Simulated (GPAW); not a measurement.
## O K-edge XANES of HgO (P3_121)

Aim: the dependence of the O K near-edge features of HgO (P3_121) on volume.

Calculated with GPAW 26.7.0; X-ray absorption from dipole matrix elements to empty bands, plane-wave PAW LDA, without spin-orbit coupling.

**1. Starting point**

Symmetry: P3_121, No. 152, trigonal system. The conventional cell has a = 3.615 Å, b = 3.615 Å, c = 8.835 Å, α = 90.00°, β = 90.00°, γ = 120.00°. Nearest to Hg lie 2 O at 2.06 Å. Nearest to O lie 2 Hg at 2.06 Å. Farther neighbours and most contacts between anions are not listed.

As a file:

```xyz
6
Lattice="3.6150 0.0000 0.0000 -1.8075 3.1307 0.0000 0.0000 0.0000 8.8354" Properties=species:S:1:pos:R:3 pbc="T T T"
Hg    2.7464    0.0000    7.3628
Hg   -1.3732    2.3785    1.4726
Hg    0.4343    0.7522    4.4177
O     1.6607    0.0000    2.9451
O    -0.8304    1.4382    5.8902
O     0.9771    1.6925    0.0000
```

**2. Ground state of the crystal**

The ground state comes first: it tells whether the system has a gap, which decides how the excited electron is treated.

scf.py

```python
import numpy as np
from ase import Atoms
from ase.parallel import parprint, paropen
from gpaw import GPAW, PW, FermiDirac, Mixer, MixerDif, setup_paths
from gpaw.test import gen
setup_paths.insert(0, '.')
gen('O', name='nch1s', xcname='LDA', corehole=(1, 0, 0), write_xml=True)
from gpaw.mpi import world
world.barrier()

atoms = Atoms('Hg3O3',
    cell=[[3.61498626, 0, 0],
     [-1.80749313, 3.13066994, 0],
     [0, 0, 8.83536763]],
    scaled_positions=[[0.7597277, 0, 0.83333333],
     [0, 0.7597277, 0.16666667],
     [0.2402723, 0.2402723, 0.5],
     [0.45939356, 0, 0.33333333],
     [0, 0.45939356, 0.66666667],
     [0.54060644, 0.54060644, 0]],
    pbc=True)
atoms.calc = calc = GPAW(legacy_gpaw=True, mode=PW(500), xc='LDA', setups={3: 'nch1s'},
    kpts={'size': (8, 8, 3), 'gamma': True}, occupations=FermiDirac(0.05),
    charge=0, mixer=Mixer(0.1, 5, 50), maxiter=150,
    convergence={'density': 0.0001}, txt='scf.txt')
energy = atoms.get_potential_energy() + calc.get_reference_energy()
ef = calc.get_fermi_level()
out = dict(energy=energy, fermi=ef, forces=atoms.get_forces().tolist())
parprint(f'all-electron energy {energy:.4f} eV, Fermi level {ef:.4f} eV')
ev = np.array([[calc.get_eigenvalues(k, s) for k in range(len(calc.get_ibz_k_points()))] for s in range(calc.get_number_of_spins())])
out['homo'], out['lumo'], out['counts'] = ev[ev < ef].max(), ev[ev > ef].min(), sorted(set((ev < ef).sum((0, 2)).tolist()))
out['filled'] = (ev[:, 0] < ef).sum(1).tolist()
import json
with paropen('out.json', 'w') as f:
    json.dump(out, f)
```

Started as:

```bash
OMP_NUM_THREADS=1 mpirun -n 2 gpaw python scf.py
```

Numbers of over 12 decimals in the logs are rounded to 6 here.

Log:

```text
Input parameters:
  convergence: {density: 0.0001}
  kpts: {gamma: True,
         size: (8, 8, 3)}
  maxiter: 150
  mixer: {backend: pulay,
          beta: 0.1,
          method: separate,
          nmaxold: 5,
          weight: 50}
  mode: {ecut: 500.0,
         name: pw}
  occupations: {fixmagmom: False,
                name: fermi-dirac,
                width: 0.05}
  setups: {3: nch1s}

Initialize ...

[... PAW data sets ...]

Reference energy: -1604678.607443  # eV

Spin-paired calculation

[... convergence settings ...]
Symmetries present (total): 1
  [... symmetry matrices ...]

192 k-points: 8 x 8 x 3 Monkhorst-Pack grid + [1/16,1/16,0.000000]
98 k-points in the irreducible part of the Brillouin zone
       k-points in crystal coordinates                weights
   0:     0.00000000    0.00000000    0.00000000          1/192
   1:     0.00000000    0.00000000    0.33333333          2/192
   2:     0.00000000    0.12500000   -0.33333333          2/192
   3:     0.00000000    0.12500000    0.00000000          2/192
   4:     0.00000000    0.12500000    0.33333333          2/192
   5:     0.00000000    0.25000000   -0.33333333          2/192
   6:     0.00000000    0.25000000    0.00000000          2/192
   7:     0.00000000    0.25000000    0.33333333          2/192
   8:     0.00000000    0.37500000   -0.33333333          2/192
   9:     0.00000000    0.37500000    0.00000000          2/192
          ...
  97:     0.50000000    0.50000000    0.33333333          2/192

Wave functions: Plane wave expansion
  Cutoff energy: 500.000 eV
  Number of coefficients (min, max): 2520, 2577
  Pulay-stress correction: 0.000000 eV/Ang^3 (de/decut=0.000000)
  Using FFTW library
  Wavefunction extrapolation:
    Improved wavefunction reuse through dual PAW basis

Occupation numbers: Fermi-Dirac:
  width: 0.0500  # eV

Eigensolver
   Davidson(niter=2)

Densities:
  Coarse grid: 20*20*48 grid
  Fine grid: 40*40*96 grid
  Total Charge: 0.000000

Density mixing:
  Method: separate
  Backend: pulay
  Linear mixing parameter: 0.1
  old densities: 5
  Width of damping distribution: 1.1
  Damping of long wavelength oscillations: 50

[... Hamiltonian set-up ...]
Number of atoms: 6
Number of atomic orbitals: 48
Number of bands in calculation: 48
Number of valence electrons: 72
Bands to converge: occupied

... initialized

Initializing position-dependent things.

Density initialized from atomic densities
Creating initial wave functions:
  48 bands from LCAO basis set

                 Hg
         O

            Hg

         Hg    O

              O

Atomic positions and initial magnetic moments

Positions:
   0 Hg     2.746405    0.000000    7.362806    ( 0.0000,  0.0000,  0.0000)
   1 Hg    -1.373203    2.378457    1.472561    ( 0.0000,  0.0000,  0.0000)
   2 Hg     0.434291    0.752213    4.417684    ( 0.0000,  0.0000,  0.0000)
   3 O      1.660701    0.000000    2.945123    ( 0.0000,  0.0000,  0.0000)
   4 O     -0.830351    1.438210    5.890245    ( 0.0000,  0.0000,  0.0000)
   5 O      0.977142    1.692460    0.000000    ( 0.0000,  0.0000,  0.0000)

Unit cell:
           periodic     x           y           z      points  spacing
  1. axis:    yes    3.614986    0.000000    0.000000    20     0.1565
  2. axis:    yes   -1.807493    3.130670    0.000000    20     0.1565
  3. axis:    yes    0.000000    0.000000    8.835368    48     0.1841

  Lengths:   3.614986   3.614986   8.835368
  Angles:   90.000000  90.000000 120.000000

Effective grid spacing dv^(1/3) = 0.1733

iter:   1   -28.338356
iter:   2   -25.693526   -1.29  -1.14
iter:   3   -23.853629   -1.25  -1.26
iter:   4   -23.816002   -2.19  -1.56
iter:   5   -23.742017   -2.50  -1.82
iter:   6   -23.741980   -2.92  -2.42
iter:   7   -23.734891c  -3.37  -2.53
iter:   8   -23.733878c  -4.30  -2.90
iter:   9   -23.733236c  -4.71  -3.12
iter:  10   -23.733185c  -5.84  -3.46
iter:  11   -23.733201c  -6.48  -3.59
iter:  12   -23.733189c  -6.70  -3.63
iter:  13   -23.733172c  -6.44  -3.76
iter:  14   -23.733168c  -7.37  -3.99
iter:  15   -23.733165c  -7.24  -4.14c
iter:  16   -23.733164c  -8.47c -4.48c

Converged after 16 iterations.

Dipole moment: (0.000001, -0.000000, -0.000000) |e|*Ang

Energy contributions relative to reference atoms: (reference = -1604678.607443)

Kinetic:        +76.242345
Potential:      -61.762606
External:        +0.000000
XC:             -31.335987
Entropy (-ST):   -0.000001
Local:           -6.876916
SIC:             +0.000000
--------------------------
Free energy:    -23.733165
Extrapolated:   -23.733164

Showing only first 2 kpts
 Kpt  Band  Eigenvalues  Occupancy
  0    34      3.79193    2.00000
  0    35      3.79194    2.00000
  0    36      5.17032    0.00002
  0    37      7.26075    0.00000

  1    34      3.61924    2.00000
  1    35      3.89138    2.00000
  1    36      5.45618    0.00000
  1    37      6.28542    0.00000

Fermi level: 4.59057

Gap: 1.227 eV
Transition (v -> c):
  (s=0, k=5, n=35, [0.00, 0.25, -0.33]) -> (s=0, k=0, n=36, [0.00, 0.00, 0.00])
Direct/indirect transitions are different
Direct gap: 1.378 eV
Transition at: (s=0, k=0, n=35, [0.00, 0.00, 0.00])

Forces in eV/Ang:
  0 Hg    0.00443    0.00000   -0.00001
  1 Hg   -0.00221    0.00383    0.00001
  2 Hg   -0.00221   -0.00383   -0.00000
  3 O    -0.44686   -0.00002   -0.00001
  4 O     0.22341   -0.38701    0.00003
  5 O     0.22345    0.38704   -0.00002
Scalar-relativistic atomic LDA calculation for O (Oxygen, Z=8)
Core hole in 1s state (1s occupation: 2.0)
300 radial gridpoints.
|------------------------------------------------|
|------------------------------------------------|
[... the atom generator's iteration count ...]

Energy contributions:
-------------------------
Kinetic:      +74.266897
XC:            -7.772280
Potential:   -141.018865
-------------------------
Total:        -74.524248

state      eigenvalue         ekin         rmax
-----------------------------------------------
1s^2.0 :   -18.772897    28.821965        0.130
2s^2.0 :    -0.872866     3.204810        0.874
2p^4.0 :    -0.337925     2.553337        0.813
-----------------------------------------------
(units: Bohr and Hartree)

Generating PAW setup
Kinetic energy of the core from tauc = 57.689706
Cutoffs:
rc(s)=1.300
rc(p)=1.130
rc(d)=1.170
rc(vbar)=1.300
rc(comp)=1.260
rc(nct)=1.300

Kinetic energy of the core states: 57.643930
Charge: 0.0
Core electrons: 2.0
Valence electrons: 6.0
Pseudo-core charge: 0.000776
Shape function alpha=6.299
Pseudo-electron charge 5.666261
state    eigenvalue         norm
--------------------------------
2s(2) :    -0.872866     1.079797
*s    :     0.127134
2p(4) :    -0.337925     0.876472
*p    :     0.662075
*d    :     0.000000
--------------------------------

Diagonalizing with gridspacing h=0.050

state   all-electron     PAW
-------------------------------
2s:      -0.872866    -0.873954
2p:      -0.337925    -0.341740
*d:                    0.050276
*f:                    0.077289
-------------------------------
all-electron energy -1604702.3406 eV, Fermi level 4.5906 eV
```

It took 94 s on 2 MPI ranks of Arm Neoverse V2, shared host; peak memory 0.34 GiB.

The mesh shows a gap of 1.23 eV, so the hole is first treated in a charged cell, without the excited electron.

**3. Supercell without a hole, the energy reference**

The photon energy needs a difference of total energies, so the cell and mesh of the coming hole run are first run without a hole.

scf.py, as its differences from that of step 2:

```diff
@@ -10,15 +10,27 @@
 
-atoms = Atoms('Hg3O3',
-    cell=[[3.61498626, 0, 0],
-     [-1.80749313, 3.13066994, 0],
-     [0, 0, 8.83536763]],
-    scaled_positions=[[0.7597277, 0, 0.83333333],
-     [0, 0.7597277, 0.16666667],
-     [0.2402723, 0.2402723, 0.5],
-     [0.45939356, 0, 0.33333333],
-     [0, 0.45939356, 0.66666667],
-     [0.54060644, 0.54060644, 0]],
+atoms = Atoms('Hg9O9',
+    cell=[[5.42247939, 3.13066994, 0],
+     [5.42247939, -3.13066994, 0],
+     [0, 0, -8.83536763]],
+    scaled_positions=[[0.25324257, 0.25324257, 0.16666667],
+     [0.5865759, 0.5865759, 0.16666667],
+     [0.91990923, 0.91990923, 0.16666667],
+     [0.25324257, 0.49351487, 0.83333333],
+     [0.5865759, 0.8268482, 0.83333333],
+     [0.91990923, 0.16018153, 0.83333333],
+     [0.16018153, 0.91990923, 0.5],
+     [0.49351487, 0.25324257, 0.5],
+     [0.8268482, 0.5865759, 0.5],
+     [0.15313119, 0.15313119, 0.66666667],
+     [0.48646452, 0.48646452, 0.66666667],
+     [0.81979785, 0.81979785, 0.66666667],
+     [0.15313119, 0.69373763, 0.33333333],
+     [0.48646452, 0.02707096, 0.33333333],
+     [0.81979785, 0.36040429, 0.33333333],
+     [0.36040429, 0.81979785, 0],
+     [0.69373763, 0.15313119, 0],
+     [0.02707096, 0.48646452, 0]],
     pbc=True)
-atoms.calc = calc = GPAW(legacy_gpaw=True, mode=PW(500), xc='LDA', setups={3: 'nch1s'},
-    kpts={'size': (8, 8, 3), 'gamma': True}, occupations=FermiDirac(0.05),
+atoms.calc = calc = GPAW(legacy_gpaw=True, mode=PW(500), xc='LDA', setups={9: 'nch1s'},
+    kpts={'size': (2, 2, 2), 'gamma': True}, occupations=FermiDirac(0.02),
     charge=0, mixer=Mixer(0.1, 5, 50), maxiter=150,
```

Log:

```text
Input parameters:
  convergence: {density: 0.0001}
  kpts: {gamma: True,
         size: (2, 2, 2)}
  maxiter: 150
  mixer: {backend: pulay,
          beta: 0.1,
          method: separate,
          nmaxold: 5,
          weight: 50}
  mode: {ecut: 500.0,
         name: pw}
  occupations: {fixmagmom: False,
                name: fermi-dirac,
                width: 0.02}
  setups: {9: nch1s}

Initialize ...

[...]
2s(2) :    -0.872866     1.079797
*s    :     0.127134
2p(4) :    -0.337925     0.876472
*p    :     0.662075
*d    :     0.000000
--------------------------------

Diagonalizing with gridspacing h=0.050

state   all-electron     PAW
-------------------------------
2s:      -0.872866    -0.873954
2p:      -0.337925    -0.341740
*d:                    0.050276
*f:                    0.077289
-------------------------------
all-electron energy -4814107.0191 eV, Fermi level 4.3852 eV
[key lines of the parts left out:]
Converged after 16 iterations.
Dipole moment: (13.981210, -0.000000, -0.000000) |e|*Ang
Free energy:    -71.196761
Fermi level: 4.38516
```

The job ended after 2.3 min (2 MPI ranks; peak memory 0.46 GiB; 4.6 min of CPU time).

Reference energy: -4814107.019 eV with the cores included.

[end of part 1 of 3]

[Banner, clock and machine lines of the logs are left out without a mark of their own.]

[Logs are printed without paths, hosts, clocks, repeated set-up lines and the standing remarks that a program may print on its own settings, such as how far it seeks lower states.]

[Hosts, paths, dates, database ids (printed as entryN), source tags and the programs' standing remarks are cut or masked in the printed files.]

[Lists of maxima count a maximum above −3 eV only where it reaches 4 % of the highest in the window and stands out from its surroundings by 2 % of it (1.5 % where it reaches 55 %); shoulders and weaker maxima are passed over, and of the rest the first, up to two pre-edge ones and the few strongest are named.]
